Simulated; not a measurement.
# MgO (Periclase, Fm-3m) under uniaxial strain along [110], part 2 of 2

Wanted: the shifts of the zone-centre modes of MgO (Periclase, Fm-3m) with strain.

DFT LDA, scalar-relativistic, plane waves, PAW; PAW set soft_1.

So far, highest optical mode at the zone centre (no LO-TO term) (cm⁻¹): step 4 (modes at rest) 407; step 6 (strain 4 %) 451.

The database entry behind the starting cell differs from later determinations by our own check (about 0.1 % long), so it need not match the best structure at ambient conditions.

## 7. Relaxation of a member: uniaxial strain of -4 % along [110]

The cell takes a uniaxial strain of -4 % along [110]. The strained length and the angles are held, while the rest of the cell and the atoms relax.

Input file input.yaml:

```yaml
crystal:
  lattice:
    - [-0.0450489884, 2.0421590706, 2.0964745434]
    - [2.0421590706, -0.0450489884, 2.0964745434]
    - [1.9971100823, 1.9971100823, 0.0]
  atoms:
    - { symbol: O, position: [0.5, 0.5, 0.5] }
    - { symbol: Mg, position: [0.0, 0.0, 0.0] }
  conventional_axes: [[0, 0, 1], [1, -1, 0], [1, 1, -1]]
kpoints:
  mp_grid: { grid: [12, 12, 12] }
hamiltonian:
  xc: lda
  pseudopotentials: { kind: paw, paw: { folder: soft_1 }, xc_functional: pbe }
scf:
  occupations: { method: fixed }
output:
  forces: true
  stress: true
  eigenvalues: true
relax:
  adjacent_minimum: "off"
  f_tol: 0.001
  max_steps: 60
  cell: { stress_tol: 0.01, fix: [a, angles] }
```

Started as:

```sh
> dft run input.yaml --threads 4 --pin off --max-ram 10240MiB --backend cpu --events-out ev --progress --plain --runs-dir out
```

It took 5.2 s on 4 threads of Arm Neoverse V2, shared host; peak memory 0.33 GiB.

The steps of the relaxation:

```tsv
step	energy less that of the first step (eV)	largest force component (eV/Å)	pressure (GPa)	volume (Å³)
1	0.0000	0.0000	5.72	17.48
2	0.0000	0.0000	5.41	17.51
3	0.0000	0.0000	5.02	17.54
4	0.0000	0.0000	5.01	17.54
5*	-0.0002	0.0000	5.04	17.54
6	-0.0002	0.0000	5.02	17.55
7*	-0.0002	0.0000	5.02	17.55
```

Relaxation steps marked * repeat the geometry before them on a plane-wave basis chosen anew for their cell, so energy and pressure can jump there.

The run keeps the 8 symmetry operations that it works with, so distortions that break them were not tested.

```tsv
conventional cell, symmetrised	before	after	change
a (Å)	2.824	2.824	+0.0 %
b (Å)	2.952	2.956	+0.1 %
c (Å)	4.193	4.203	+0.2 %
volume (Å³/atom)	8.74	8.77	+0.4 %
```

Final coordinates:

```xyz
2
Lattice="-0.0466 2.0437 2.1015 2.0437 -0.0466 2.1015 1.9971 1.9971 0.0000" Properties=species:S:1:pos:R:3 pbc="T T T"
O     1.9971    1.9971    2.1015
Mg    0.0000    0.0000    0.0000
```

Numbers from this step:

```
pressure          : 5.016 GPa
gap on the k-mesh : 5.079 eV
volume per atom   : 8.773 Å³
```

The forces vanish by symmetry.

The cell grew by 0.4 % in volume.

## 8. Zone-centre modes of the member: uniaxial strain of -4 % along [110]

The zone-centre modes follow for uniaxial strain of -4 % along [110].

input.yaml, the sections that differ from step 7:

```yaml
crystal:
  lattice:
    - [-0.0465516753, 2.0436617576, 2.101518382]
    - [2.0436617576, -0.0465516753, 2.101518382]
    - [1.9971100823, 1.9971100823, 0.0]
  atoms:
    - { symbol: O, position: [0.5, 0.5, 0.5] }
    - { symbol: Mg, position: [0.0, 0.0, 0.0] }
output:
  eigenvalues: true
phonons:
  method: dfpt
# kpoints, hamiltonian, scf: as in step 7
# relax: removed
```

Run time: 7.6 s. Hardware: 4 threads; peak memory 0.51 GiB.

This step gave:

```yaml
sum_rule_residual_before_enforcement: 1.99e-4 eV/Å²
highest_optical_mode_at_the_zone_centre_no_lo_to_term: 467.5 cm⁻¹
lowest_optical_zone_centre_mode: 364.6 cm⁻¹
```

Without the LO-TO term. Patterns of degenerate modes are one choice out of their space. The modes at Γ (shares of kinetic energy by element, %):

```tsv
mode	frequency (cm⁻¹)	symmetry	O %	Mg %
1	0.0	acoustic	40	60
2	0.0	acoustic	40	60
3	0.0	acoustic	40	60
4	364.6	B1u	60	40
5	458.3	B3u	60	40
6	467.5	B2u	60	40
```

Without the LO-TO term the lowest optical mode is real, 365 cm⁻¹, and the highest lies at 467.5 cm⁻¹.

For the highest optical mode at the zone centre (no LO-TO term), step 4 gave 407 cm⁻¹; this run, with strain -4 %, gives 468 cm⁻¹ (+15 %).

## 9. All members side by side

The members are set side by side, also those not shown above.

Stress is positive in compression; energies are extrapolated to zero smearing, and E0 is that at rest; the edges not held and the atoms are relaxed in each cell. State of the crystal along the series:

```tsv
strain (%)	stress along the axis (GPa)	free strain along [-110] (%)	free strain along [001] (%)	E - E0 (meV/atom)	gap on mesh (eV)
-4	15.04	0.4754	1.019	16.36	5.079
-3	10.94	0.331	0.7764	8.977	5.08
-2	7.067	0.2034	0.5243	3.883	5.071
-1	3.423	0.09243	0.264	0.9367	5.054
0	-0.009545	0	0	0	5.029
1	-3.223	-0.08049	-0.2742	0.8964	4.915
2	-6.24	-0.1436	-0.5507	3.546	4.8
3	-9.062	-0.1914	-0.8303	7.808	4.684
4	-11.7	-0.2249	-1.112	13.59	4.568
```

Without the LO-TO term; optical modes are counted from below at rest and tracked from member to member by their patterns, and modes that stay within 0.3 cm⁻¹ of each other stand once; labels, where given, are those at rest; the edges not held and the atoms are relaxed in each cell. Optical modes along the series:

```tsv
strain (%)	optical mode 1 T1u, moving along [-110] (cm⁻¹)	optical mode 2 T1u, moving along [110] (cm⁻¹)	optical mode 3 T1u, moving along [001] (cm⁻¹)
-4	467.5	458.3	364.6
-3	452.5	446.4	375
-2	437.4	433.9	385.6
-1	422.3	420.8	396.4
0	407.1	407.1	407.1
1	391.8	392.8	418
2	376.5	378	428.9
3	361.1	362.6	439.8
4	345.7	346.6	450.6
```

Value and slope at zero strain of a cubic (a lower polynomial where under five rows exist) through the rows within 2 % of rest. Slopes at rest:

```tsv
mode	frequency (cm⁻¹)	shift per percent of strain (cm⁻¹)	shift per GPa of compressive stress (cm⁻¹)
optical mode 1 T1u, moving along [-110]	407.1	-15.24	4.59
optical mode 2 T1u, moving along [110]	407.1	-13.97	4.21
optical mode 3 T1u, moving along [001]	407.1	10.81	-3.25
```

## 10. Summary of results

| Item | Value |
| --- | --- |
| members | 9 |
| highest optical mode at the zone centre (no LO-TO term), at rest | 407.1 cm⁻¹ |
| Young’s modulus along [110] | 332 GPa |
| optical mode 1 T1u, moving along [-110], shift per percent | -15.24 cm⁻¹ |
| optical mode 2 T1u, moving along [110], shift per percent | -13.97 cm⁻¹ |
| optical mode 3 T1u, moving along [001], shift per percent | 10.81 cm⁻¹ |

The stress changes by 3.32 GPa for each percent, a Young’s modulus of 332 GPa along [110]. For each percent the free edges respond with -0.09 % along [-110] and -0.27 % along [001]. The strain lowers the symmetry: the level at 407.1 cm⁻¹ splits, into 467.5, 458.3 and 364.6 cm⁻¹ at -4 %. The fastest shift in the table of slopes is -15.2 cm⁻¹ for each percent (optical mode 1 T1u, moving along [-110]), or 4.6 cm⁻¹ for each GPa of compressive stress. For small strain, the measured shift of a line that Raman or infrared light can see, divided by its slope, estimates the stress, if the state of stress is of this kind. For infrared-active modes these slopes hold for the transverse lines; longitudinal ones carry the field and shift otherwise. These are harmonic frequencies at zero temperature: anharmonic shifts, linewidths and thermal expansion are left out. The PAW files were made for PBE; the program adapts parts of them to the functional of the run, but their partial waves stay those of PBE, an approximation that was not tested in this session. Only the zone centre was solved, so an instability at another wavevector cannot show here.

[Logs are printed without paths, hosts, clocks, repeated set-up lines and the standing remarks that a program may print on its own settings, such as how far it seeks lower states.]

[Hosts, paths, dates, database ids (printed as entryN), source tags and the programs' standing remarks are cut or masked in the printed files.]
